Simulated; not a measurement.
# Second-order optical response of BAs

Aim: the second-order susceptibility of BAs, which has no centre of inversion.

Main program and level: unnamed code; DFT, PBE, plane-wave PAW, default files, scalar-relativistic, independent-particle optical response without local fields.

Report form: the programs' logs are mostly left out.

## Step 1: The structure

It takes space group F-43m (No. 216, cubic). The conventional cell has a = 4.777 Å, b = 4.777 Å, c = 4.777 Å, α = 90.00°, β = 90.00°, γ = 90.00°. Nearest to As lie 4 B at 2.07 Å. Nearest to B lie 4 As at 2.07 Å. Farther neighbours are not listed.

## Step 2: Ground state and bands

The self-consistent density comes first; it also tells whether there is a gap, which decides the occupations and the need for a Drude term.

This step: DFT, PBE, plane-wave PAW, default files, scalar-relativistic, ground state.

Input file input.yaml:

```yaml
crystal:
  lattice:
    - [0.0, 2.3885, 2.3885]
    - [2.3885, 0.0, 2.3885]
    - [2.3885, 2.3885, 0.0]
  atoms:
    - { symbol: As, position: [0.75, 0.75, 0.75] }
    - { symbol: B, position: [0.0, 0.0, 0.0] }
kpoints:
  mp_grid: { grid: [8, 8, 8] }
  band_path:
    path:
      - [[0.0, 0.0, 0.0], [0.5, 0.0, 0.5], [0.5, 0.25, 0.75], [0.375, 0.375, 0.75], [0.0, 0.0, 0.0], [0.5, 0.5, 0.5], [0.625, 0.25, 0.625], [0.5, 0.25, 0.75], [0.5, 0.5, 0.5], [0.375, 0.375, 0.75]]
      - [[0.625, 0.25, 0.625], [0.5, 0.0, 0.5]]
    npoints: 6
scf:
  occupations: { method: fermi_dirac, width: 0.05 }
  n_extra_bands: 6
hamiltonian:
  xc: pbe
  pseudopotentials: { kind: paw }
output:
  forces: true
  stress: true
  populations: true
  write_bands: true
  write_density: true
  write_potential: true
  elf: true
  volumetric_format: npy
```

Started as:

```console
dft run input.yaml --threads 4 --pin off --max-ram 8192MiB --backend cpu --events-out ev --progress --plain --runs-dir out
```

Elapsed: 0.49 s, on 4 threads of Intel Xeon 6975P-C (Granite Rapids), shared host; peak memory 0.32 GiB; 1.4 s of CPU time.

This step gave:

- free energy: -5012.0981 eV
- Fermi energy: 11.71 eV
- gap by band count: 1.197 eV
- electrons: 18
- symmetry operations: 24
- pressure: 2.770 GPa
- volume: 27.25 Å³
- gap on the path: 1.191 eV
- least direct gap on the path: 3.281 eV

There is a gap, 1.19 eV on the path. The cell is left with a pressure of 2.8 GPa, as it stands unrelaxed at this level.

## Step 3: Spectrum

The spectrum is a sum over vertical transitions between filled and empty bands at the fixed density, so many empty bands are needed.

This step: DFT, PBE, plane-wave PAW, default files, scalar-relativistic, independent-particle optical response without local fields.

input.yaml, the sections that differ from step 2:

```yaml
kpoints:
  mp_grid: { grid: [8, 8, 8] }
scf:
  occupations: { method: fixed }
output:
  optics:
    e_range: [0, 22]
    de: 0.05
    sigma: 0.1
    nscf_kmesh: { grid: [12, 12, 12] }
    bands: { spectra_wanted_up_to: 22 }
# crystal, hamiltonian: as in step 2
```

It took 3.9 s on 4 threads; peak memory 0.63 GiB; 14 s of CPU time.

Numbers from this step:

| Quantity | Value |
| --- | --- |
| electronic dielectric constant ε∞, mean over x, y and z (by symmetry where fewer were run) | 10.10 |
| absorption onset, first axis (α over 10⁴ cm⁻¹, or the direct gap if that lies higher) | 3.281 eV |
| main peak of Im epsilon, first axis | 5.589 eV |
| photocurrent from vertical transitions in a film 500 nm thick on a perfect mirror (two passes), AM1.5G, no front reflection, all carriers collected | 0.8648 mA/cm² |
| least direct gap on the mesh | 3.281 eV |
| bands summed | 27 |
| spectra valid up to | 32.49 eV |
| program's estimate of the k-sum error in Im epsilon | 0.19 % |
| electrons in the f-sum | 8.701 |

The Im ε, any direction has structure finer than the step of the table below, so its rows give means over 1 eV, whole bins alone (the curve runs from 0 to 22 eV). Peaks (eV: height): 5.6: 48.4.

Im ε, any direction against photon energy; means over each step:

| photon energy (eV) | Im ε, any direction |
| --- | --- |
| 2 | 0 |
| 3 | 0.638 |
| 4 | 8.85 |
| 5 | 19.8 |
| 6 | 24.7 |
| 7 | 11.8 |
| 8 | 6.09 |
| 9 | 3.49 |
| 10 | 2.22 |
| 11 | 1.76 |
| 12 | 1.36 |
| 13 | 1.15 |
| 14 | 0.886 |
| 15 | 0.731 |
| 16 | 0.546 |
| 17 | 0.488 |
| 18 | 0.414 |
| 19 | 0.384 |
| 20 | 0.285 |
| 21 | 0.198 |

## Step 4: Second-order susceptibility

The static χ(2) follows from first-order wave functions by the 2n+1 theorem, local fields included.

This step: DFT, PBE, plane-wave PAW, default files, scalar-relativistic, static second-order response by perturbation theory.

input.yaml, the sections that differ from step 3:

```yaml
dielectric:
  raman: true
# crystal, kpoints, scf, hamiltonian: as in step 3
# output: removed
```

Elapsed: 26 s, on 4 threads; peak memory 0.84 GiB.

Numbers from this step:

* largest chi(2) component at low energy: 34.53 pm/V

Static second-order susceptibility; symmetry ties some of these components together. Chi2, by row:

| component | χ(2) (pm/V) | d (pm/V) |
| --- | --- | --- |
| xyz | 34.53 | 17.27 |

## Step 5: Outcome

```
gap on the path                                                                                                                                     : 1.19 eV
least direct gap on the path                                                                                                                        : 3.28 eV
electronic dielectric constant ε∞, mean over x, y and z (by symmetry where fewer were run) (independent particles)                                  : 10.1
absorption onset, first axis (α over 10⁴ cm⁻¹, or the direct gap if that lies higher)                                                               : 3.28 eV
main peak of Im epsilon, first axis                                                                                                                 : 5.59 eV
photocurrent from vertical transitions in a film 500 nm thick on a perfect mirror (two passes), AM1.5G, no front reflection, all carriers collected : 0.865 mA/cm²
largest chi(2) component at low energy (second-order susceptibility)                                                                                : 34.5 pm/V
```

The largest component at low energy is 34.5 pm/V. In the base spectrum excitons and phonon-assisted transitions are missing, and so are local fields; PBE gaps are as a rule too small, which pulls the onset down and ε∞ up. In the base run ε includes the program's bounded estimate of what the bands above those summed add.

[Logs are printed without paths, hosts, clocks, repeated set-up lines and the standing remarks that a program may print on its own settings, such as how far it seeks lower states.]

[Hosts, paths, dates, database ids (printed as entryN), source tags and the programs' standing remarks are cut or masked in the printed files.]
